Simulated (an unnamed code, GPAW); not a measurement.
# Optical response of a layer of WO2 (model structure), part 2 of 2

Wanted: the polarisability per area and the absorbance of a WO2 (model structure) sheet. The structure is a model built here, which may or may not match a known phase. The cell is first relaxed with the unnamed code.

GPAW 26.7.0; DFT, PBE, plane-wave PAW (GPAW data sets), scalar-relativistic, RPA, optical limit.

So far: Set-up; Relaxation.

## Step 3: Ground state

The self-consistent density comes first; it also tells whether there is a gap, which decides the occupations and the need for a Drude term.

This step: DFT, PBE, plane-wave PAW (GPAW data sets), scalar-relativistic, ground state (GPAW 26.7.0).

The cell differs from the one that the last finished run ended in (c 28.879 → 19.130 Å).

gs.py

```python
from ase import Atoms
from ase.dft.bandgap import bandgap
from gpaw import GPAW, PW, FermiDirac

atoms = Atoms(['W', 'O', 'O'],
              cell=[[2.834068025802, 0.000000000000, 0.000000000000],
                    [1.417034012901, 2.454374906398, 0.000000000000],
                    [0.000000000000, 0.000000000000, 19.130357000000]],
              scaled_positions=[[0.333333333333, 0.333333333333, 0.500000000000],
                                [1.000000000000, 1.000000000000, 0.564597980800],
                                [1.000000000000, 1.000000000000, 0.435402019200]],
              pbc=[True, True, False])
atoms.calc = GPAW(mode=PW(450), xc='PBE', kpts={'size': (9, 9, 1), 'gamma': True},
                  occupations=FermiDirac(0.05), maxiter=150, txt='gs.txt')
print('energy (eV)', atoms.get_potential_energy())
print('Fermi level (eV)', atoms.calc.get_fermi_level())
print('valence electrons', atoms.calc.get_number_of_electrons())
print('gap (eV)', bandgap(atoms.calc, output=None)[0])
print('direct gap (eV)', bandgap(atoms.calc, direct=True, output=None)[0])
atoms.calc.write('gs.gpw')
```

Launch:

```console
OMP_NUM_THREADS=1 python gs.py
```

Numbers of over 12 decimals in the logs are rounded to 6 here.

Output:

```text
__  _  _
 | _ |_)|_||  |
 |__||  | ||/\| - 26.7.0

Versions:
  Python: 3.12.14
  ASE:    3.29.0
  Numpy:  2.5.5
  Scipy:  1.18.1
  Libxc:  7.0.0

Input parameters:
  mode=PW(ecut=450.000000),
  kpts=MonkhorstPack(size=(9, 9, 1), gamma=True),
  maxiter=150,
  occupations=Occupations(name='fermi-dirac', width=0.05, fixmagmom=False),
  xc=XC(name='PBE')

Diagonalizing LCAO Hamiltonian
Converting LCAO to pw mode

               O

       W
               O

Atoms  # Å, Bohr magnetons
|   | symbol |        x |        y |         z |    initial magnetic moments |
| 0 |      W | 1.417034 | 0.818125 |  9.565179 | ( 0.0000,  0.0000,  0.0000) |
| 1 |      O | 4.251102 | 2.454375 | 10.800961 | ( 0.0000,  0.0000,  0.0000) |
| 2 |      O | 4.251102 | 2.454375 |  8.329396 | ( 0.0000,  0.0000,  0.0000) |

Unit cell  # Å
| periodic |        x |        y |         z |   lengths |    angles |
|      yes | 2.834068 | 0.000000 |  0.000000 |  2.834068 | 90.000000 |
|      yes | 1.417034 | 2.454375 |  0.000000 |  2.834068 | 90.000000 |
|       no | 0.000000 | 0.000000 | 19.130357 | 19.130357 | 60.000000 |

Number of symmetries: 12
Symmetry operations  # r_c * U_cc + t_c -> r_c
|    | kind |            matrix            |
|  0 |  E   |  1, 0, 0,  0, 1, 0,  0, 0, 1 |
|  1 |  σ   |  1, 0, 0,  0, 1, 0,  0, 0,-1 |
|  2 |  σ   |  1,-1, 0,  0,-1, 0,  0, 0, 1 |
|  3 |  C2  |  1,-1, 0,  0,-1, 0,  0, 0,-1 |
|  4 |  σ   |  0, 1, 0,  1, 0, 0,  0, 0, 1 |
|  5 |  C2  |  0, 1, 0,  1, 0, 0,  0, 0,-1 |
|  6 |  C3  |  0,-1, 0,  1,-1, 0,  0, 0, 1 |
|  7 |  S3  |  0,-1, 0,  1,-1, 0,  0, 0,-1 |
|  8 |  C3  | -1, 1, 0, -1, 0, 0,  0, 0, 1 |
|  9 |  S3  | -1, 1, 0, -1, 0, 0,  0, 0,-1 |
| 10 |  σ   | -1, 0, 0, -1, 1, 0,  0, 0, 1 |
| 11 |  C2  | -1, 0, 0, -1, 1, 0,  0, 0,-1 |

BZ-sampling:
  Number of BZ points: 81
  Number of IBZ points: 12

  Monkhorst-Pack size: [9, 9, 1]
  Monkhorst-Pack shift: [0, 0, 0]

K-points  # in reciprocal-cell coordinates
|     |                                coordinates |     weight |
|   0 | (  0.00000000,   0.00000000,   0.00000000) | 0.01234568 |
|   1 | (  0.11111111,   0.11111111,   0.00000000) | 0.07407407 |
|   2 | (  0.22222222,   0.11111111,   0.00000000) | 0.07407407 |
|   3 | (  0.22222222,   0.22222222,   0.00000000) | 0.07407407 |
|   4 | (  0.33333333,  -0.33333333,   0.00000000) | 0.02469136 |
|   5 | (  0.33333333,   0.22222222,   0.00000000) | 0.14814815 |
|   6 | (  0.33333333,   0.33333333,   0.00000000) | 0.07407407 |
|   7 | (  0.44444444,  -0.22222222,   0.00000000) | 0.14814815 |
|   8 | (  0.44444444,  -0.11111111,   0.00000000) | 0.07407407 |
|   9 | (  0.44444444,   0.22222222,   0.00000000) | 0.07407407 |
| ... |                                            |            |
|  11 | (  0.44444444,   0.44444444,   0.00000000) | 0.07407407 |

Plane wave coefficients: 2918
Cutoff: 450.000000 eV

Spin-components: 1 (collinear spins)
Bands:           20
Projectors:      16
Spin-degeneracy: 2
Datatype:        complex128

Parallelization:
  kpt:    1
  domain: 1
  band:   1

Density:
  Valence electrons: 26.0
  Components: 1
  Grid points: [14 14 96]
  Charge: 0.0  # |e|

Potential:
  Grid points: [14 14 96]

species:
  W:
    name:    Tungsten
    id:
    Z:       74.0
    valence: 14
    core:    60
    charge:  0.0  # [|e|]
    compensation charges:
      type: gauss
      rc: 0.40  # [Å]
      lmax: 2
    cutoffs:
      filter: 2.36  # [Å]
      core: 3.02  # [Å]
    projectors
    | kind |    occ | energy [eV] | rcut [Å] |
    |   5s |  2.000 |     -78.830 |    1.344 |
    |   6s |  2.000 |      -5.697 |    1.344 |
    |   5p |  6.000 |     -43.233 |    1.355 |
    |   6p |  0.000 |      -1.367 |    1.355 |
    |   5d |  4.000 |      -4.494 |    1.228 |
    |    d |        |      22.717 |    1.228 |

    Using partial waves for W as LCAO basis

  O:
    name:    Oxygen
    id:
    Z:       8.0
    valence: 6
    core:    2
    charge:  0.0  # [|e|]
    compensation charges:
      type: gauss
      rc: 0.21  # [Å]
      lmax: 2
    cutoffs:
      filter: 1.17  # [Å]
      core: 0.83  # [Å]
    projectors
    | kind |    occ | energy [eV] | rcut [Å] |
    |   2s |  2.000 |     -23.961 |    0.688 |
    |   2p |  4.000 |      -9.029 |    0.598 |
    |    s |        |       3.251 |    0.688 |
    |    p |        |      18.182 |    0.598 |
    |    d |        |       0.000 |    0.619 |

    Using partial waves for O as LCAO basis

Reference energy: -442853.376257  # eV

eigensolver:
  PPCG
  Converge bands: occupied
  niter=2

density mixing:
  MSR1-Mixer
  Pratt-step length: 0.05
  Maximum mixing coefficient: 0.75
  Old densities: 10
  SVD Regularization: 0.005
  Good broyden scale: 1.0
  Trust region scale: 1.0
  Backstep threshold: 4.0
  History deletion threshold: 6.0
  Fourier metric: weight=20.0, sigma=0.015

occupation numbers:
  Fermi-Dirac:
    width: 0.0500  # eV

poisson solver:
  ecut: 3600.000000  # eV

xc functional:
  name: PBE with 2 nearest neighbor stencil

convergence criteria:
- Maximum [total energy] change in last 3 cyles: 0.0005 eV / valence electron
- Maximum integral of absolute [dens]ity change: 0.0001 electrons / valence electron
- Maximum integral of absolute [eigenst]ate change: 4e-08 eV^2 / valence electron
maximum number of iterations: 150

SCF iterations
|iter     |      energy | eigst |  dens |
|iter:   1||  -28.278951 | +0.05 |       |
|iter:   2||  -27.496032 | -1.53 | -0.93 |
|iter:   3||  -26.031883 | -0.84 | -0.99 |
|iter:   4||  -26.007965 | -2.23 | -1.54 |
|iter:   5||  -26.009109 | -2.76 | -1.73 |
|iter:   6||  -26.008819c| -3.52 | -2.41 |
|iter:   7||  -26.008873c| -4.39 | -3.07 |
|iter:   8||  -26.008878c| -4.96 | -3.63 |
|iter:   9||  -26.008878c| -5.49 | -4.42c|
|iter:  10||  -26.008878c| -5.97 | -4.97c|
|iter:  11||  -26.008878c| -6.45 | -5.66c|
|iter:  12||  -26.008878c| -6.92 | -6.24c|
|iter:  13||  -26.008878c| -7.39 | -6.65c|
|iter:  14||  -26.008878c| -7.76c| -7.01c|

Converged in 14 steps
Energy contributions relative to reference atoms: (reference = -442853.376257)

Energy contributions:
  Kinetic:          11.577777
  Coulomb:         -14.768919
  Zero:              0.015667
  External:          0.000000
  Xc:              -22.833403
  Entropy:          -0.000000
  Spinorbit:         0.000000
  ----------------------------
  Free energy:     -26.008878
  Extrapolated:    -26.008878

dipole moment: (4.257296, -16.036934, 0.000023)  # |e|*Ang

Fermi level: -1.763
Eigenvalues  # (at kpt = [0.000, 0.000, 0.000])
| band index |      eig [eV] | occ [0-2] |
|          0 |       -77.786 |     2.000 |
|        ... |               |           |
|          5 |       -21.622 |     2.000 |
|          6 |       -10.660 |     2.000 |
|          7 |        -8.362 |     2.000 |
|          8 |        -8.362 |     2.000 |
|          9 |        -6.902 |     2.000 |
|         10 |        -6.902 |     2.000 |
|         11 |        -5.985 |     2.000 |
|         12 |        -2.423 |     2.000 |
|         13 |        -0.527 |     0.000 |
|         14 |        -0.527 |     0.000 |
|         15 |         0.387 |     0.000 |
|         16 |         0.489 |     0.000 |
|         17 |         0.489 |     0.000 |
|         18 |         3.466 |     0.000 |
|         19 |         3.467 |     0.000 |

Gap: 1.354 eV
Transition (v -> c):
  (s=0, k=0, n=12, [0.00, 0.00, 0.00]) -> (s=0, k=4, n=13, [0.33, -0.33, 0.00])
Direct/indirect transitions are different
Direct gap: 1.896 eV
Transition at: (s=0, k=0, n=12, [0.00, 0.00, 0.00])
vacuum-level: 3.890  # V

--- standard output ---
energy (eV) -26.008878
Fermi level (eV) -1.763051
valence electrons 26.0
gap (eV) 1.354364
direct gap (eV) 1.895607
```

Read-outs, printed or worked out from the files:

```
energy                 : -26.01 eV
Fermi energy           : -1.763 eV
gap on the k-mesh      : 1.354 eV
direct gap on the mesh : 1.896 eV
electrons              : 26
```

There is a gap, 1.35 eV on this mesh (points off the mesh can give less), so no carriers' term is needed.

## Step 4: Bands for the response

The response needs many more empty bands than the density does.

This step: DFT, PBE, plane-wave PAW (GPAW data sets), scalar-relativistic, bands at fixed density (GPAW 26.7.0).

nscf.py

```python
from ase.dft.bandgap import bandgap
from gpaw import GPAW, FermiDirac

calc = GPAW('gs.gpw').fixed_density(kpts={'size': (30, 30, 1), 'gamma': True}, nbands=48, convergence={'bands': 42},
                                    occupations=FermiDirac(0.001), txt='nscf.txt')
print('gap (eV)', bandgap(calc, output=None)[0])
print('direct gap (eV)', bandgap(calc, direct=True, output=None)[0])
print('top band over the Fermi level (eV)', min(calc.get_eigenvalues(kpt=k)[41] for k in range(len(calc.get_ibz_k_points()))) - calc.get_fermi_level())
calc.write('full.gpw', mode='all')
```

Launch:

```console
OMP_NUM_THREADS=1 python nscf.py
```

Output:

```text
Diagonalizing LCAO Hamiltonian
Converting LCAO to pw mode
convergence criteria:
- Maximum integral of absolute [eigenst]ate change: 4e-08 eV^2 / valence electron
maximum number of iterations: 150

SCF iterations
|iter     |      energy | eigst |  dens |
|iter:   1||             | +3.30 |       |
|iter:   2||             | +1.87 |       |
|iter:   3||             | +0.82 |       |
|iter:   4||             | -0.30 |       |
|iter:   5||             | -1.26 |       |
|iter:   6||             | -2.08 |       |
|iter:   7||             | -2.84 |       |
|iter:   8||             | -3.50 |       |
|iter:   9||             | -4.13 |       |
|iter:  10||             | -4.69 |       |
|iter:  11||             | -5.24 |       |
|iter:  12||             | -5.75 |       |
|iter:  13||             | -6.24 |       |
|iter:  14||             | -6.70 |       |
|iter:  15||             | -7.16 |       |
|iter:  16||             | -7.64c|       |
SCF steps: 16
  __  _  _
 | _ |_)|_||  |
 |__||  | ||/\| - 26.7.0

Versions:
  Python: 3.12.14
  ASE:    3.29.0
  Numpy:  2.5.5
  Scipy:  1.18.1
  Libxc:  7.0.0

Input parameters:
  mode=PW(ecut=450.000000),
  convergence={'bands': 42},
  gpts=array([14, 14, 96]),
  kpts=MonkhorstPack(size=(30, 30, 1), gamma=True),
  maxiter=150,
  nbands=48,
  occupations=Occupations(name='fermi-dirac', width=0.001, fixmagmom=False),
  parallel={},
  xc=XC(name='PBE')

--- standard output ---
gap (eV) 1.354364
direct gap (eV) 1.895607
top band over the Fermi level (eV) 18.834082
```

## Step 5: Dielectric function, RPA

Local fields let the induced charge screen the field inside the cell, which as a rule lowers ε, most along directions where the density is uneven.

This step: DFT, PBE, plane-wave PAW (GPAW data sets), scalar-relativistic, RPA, optical limit (GPAW 26.7.0).

df.py

```python
from gpaw.response.df import DielectricFunction

df = DielectricFunction('full.gpw', frequencies={'type': 'nonlinear', 'domega0': 0.03, 'omega2': 8},
                        ecut=80,
                        eta=0.1,
                        nbands=42,
                        truncation='2D',
                        txt='df.txt')
for direction in ['x', 'z']:
    df.get_polarizability(xc='RPA', direction=direction, filename=f'df_{direction}.csv')
```

Launch:

```console
OMP_NUM_THREADS=1 python df.py
```

Output:

```text
Using integrator: PointIntegrator
NonLinearFrequencyDescriptor(from 0.000 to 105.287 eV, 545 points)
Nonperiodic BCs:  [False False  True]
Using integrator: PointIntegrator
NonLinearFrequencyDescriptor(from 0.000 to 105.287 eV, 545 points)
Nonperiodic BCs:  [False False  True]

Calculating chi0 body with:
    Ground state adapter containing:
    Number of spins: 1
    Number of kpoints: 900
    Number of irreducible kpoints: 91
    Number of completely occupied states: 13
    Number of partially occupied states: 13

    Linear response parametrization:
    q_c: [0.0, 0.0, 0.0]
    Number of frequency points: 545
    Planewave cutoff: 80.0
    Number of bands: 42
    Number of planewaves: 207
    Broadening (eta): 0.1

Integrating chi0 body.

Symmetries of q_c:
    Direct symmetries (Uq -> q): 12
    Indirect symmetries (TUq -> q): 12
In total 24 allowed symmetries.

91 groups of equivalent kpoints. 89.888889% reduction.

Integral kind: spectral function

Calculating chi0 optical extensions with:
    Ground state adapter containing:
    Number of spins: 1
    Number of kpoints: 900
    Number of irreducible kpoints: 91
    Number of completely occupied states: 13
    Number of partially occupied states: 13

    Linear response parametrization:
    Number of frequency points: 545
    Planewave cutoff: 80.0
    Number of bands: 42
    Number of planewaves: 207
    Broadening (eta): 0.1
Integrating chi0 head and wings.

Symmetries of q_c:
    Direct symmetries (Uq -> q): 12
    Indirect symmetries (TUq -> q): 12
In total 24 allowed symmetries.

91 groups of equivalent kpoints. 89.888889% reduction.

Integral kind: spectral function wings
```

This step gave:

- static polarisability along x: 3.418 Å
- strongest absorbance peak: 8.898 eV
- peak absorbance: 18.88 %

The absorbance of the free sheet, E ∥ x has structure finer than the step of the table below, so its rows give means over 1 eV, whole bins alone (the curve runs from 0 to 18.7 eV). Peaks (eV: height): 4.7: 16.6, 5.9: 9.61, 8.9: 18.9, 18.5: 5.94.

Values under the direct gap are tails of Lorentzian lines. Absorbance of the free sheet, E ∥ x against photon energy; means over each step:

photon energy (eV), absorbance of the free sheet, E ∥ x (%) and a bar:
```
        1        0.1 
        2        1.7 ###
        3        4.4 ########
        4        8.7 #################
        5       12.1 #######################
        6        7.3 ##############
        7        7.8 ###############
        8       13.9 ##########################
        9       15.8 ##############################
       10        9.4 ##################
       11        5.7 ###########
       12        4.5 ########
       13        3.6 #######
       14        3.5 #######
       15        3.2 ######
       16        3.4 ######
       17        4.8 #########
       18        5.1 ##########
```

Values under the direct gap are tails of Lorentzian lines. Im polarisability per area against photon energy; read off at these points:

```csv
photon energy (eV),E ∥ x (Å),E ∥ z (Å)
0.00,0,0
0.50,0.0235,6.5e-5
1.00,0.0595,1.3e-4
1.50,0.164,2.0e-4
2.00,1.71,2.8e-4
2.50,1.71,3.8e-4
3.00,2.60,5.2e-4
3.50,2.99,7.0e-4
4.00,3.61,0.00104
4.50,5.04,0.00190
4.75,6.63,0.00308
5.00,3.81,0.00737
5.50,2.40,0.0245
5.92,2.83,0.0250
6.00,2.66,0.0252
6.50,1.25,0.0225
7.00,1.57,0.0235
7.50,3.06,0.0172
7.73,3.61,0.0198
8.00,3.07,0.0219
8.50,3.23,0.0237
8.89,4.16,0.0194
9.00,3.81,0.0176
9.50,2.21,0.0542
10.00,1.65,0.0331
10.50,1.06,0.0477
11.00,0.824,0.0451
11.50,0.790,0.0466
12.00,0.662,0.0561
12.50,0.598,0.0801
13.00,0.421,0.0997
13.50,0.337,0.125
14.00,0.390,0.199
14.50,0.352,0.246
15.00,0.351,0.183
15.50,0.299,0.148
16.00,0.349,0.123
16.50,0.410,0.108
17.00,0.452,0.127
17.50,0.458,0.103
18.00,0.476,0.116
18.50,0.536,0.109
```

The Re polarisability per area by photon energy:

```csv
photon energy (eV),E ∥ x (Å),E ∥ z (Å)
0.0,3.42,0.240
0.5,3.47,0.240
1.0,3.67,0.240
1.5,4.15,0.241
2.0,4.80,0.242
2.5,3.77,0.244
3.0,4.62,0.246
3.5,3.48,0.249
4.0,3.68,0.253
4.5,2.90,0.259
5.0,-0.600,0.271
5.5,-0.445,0.261
6.0,-0.241,0.258
6.5,0.346,0.259
7.0,1.69,0.255
7.5,1.43,0.264
8.0,0.113,0.269
8.5,0.337,0.270
9.0,-1.55,0.283
9.5,-1.83,0.295
10.0,-1.57,0.288
10.5,-1.54,0.288
11.0,-1.19,0.294
11.5,-1.06,0.310
12.0,-0.896,0.328
12.5,-0.763,0.336
13.0,-0.631,0.347
13.5,-0.553,0.336
14.0,-0.508,0.331
14.5,-0.439,0.267
15.0,-0.406,0.237
15.5,-0.321,0.207
16.0,-0.225,0.218
16.5,-0.157,0.253
17.0,-0.188,0.228
17.5,-0.230,0.255
18.0,-0.216,0.275
18.5,-0.234,0.249
```

## Step 6: Results

- static polarisability along x: 3.42 Å
- strongest absorbance peak: 8.90 eV
- peak absorbance: 18.9 %

What this shows: At this level (PBE, RPA) the WO2 sheet has a static in-plane polarisability of 3.42 Å and absorbs 2.6 % of green light at normal incidence. In the base run the highest peak of the absorbance is 18.9 % of normally incident light, at 8.90 eV (E ∥ x, up to 19 eV). On the mesh the gap is 1.35 eV and the least direct gap 1.90 eV, so on this mesh the band edges lie at different points. Excitons and phonon-assisted transitions are missing; PBE gaps are as a rule too small, which pulls the onset down and the polarisability up. Spin-orbit coupling is left out although heavy atoms are present. The sum runs over mesh points, so small or evenly spaced maxima can still be ripples of the mesh. The curves end at 19 eV, about where the summed bands run out. GPAW gives the polarisability directly, with the Coulomb interaction cut off across the sheet. In this version of GPAW the matrix elements of the optical limit are incomplete, which can lower ε − 1 by up to a tenth where first-row anions or d states rule, and shift it by more in d metals.

[Machine, clock and banner lines and Python warnings are left out of the logs.]

[Logs are printed without paths, hosts, clocks, repeated set-up lines and the standing remarks that a program may print on its own settings, such as how far it seeks lower states.]

[Hosts, paths, dates, database ids (printed as entryN), source tags and the programs' standing remarks are cut or masked in the printed files.]
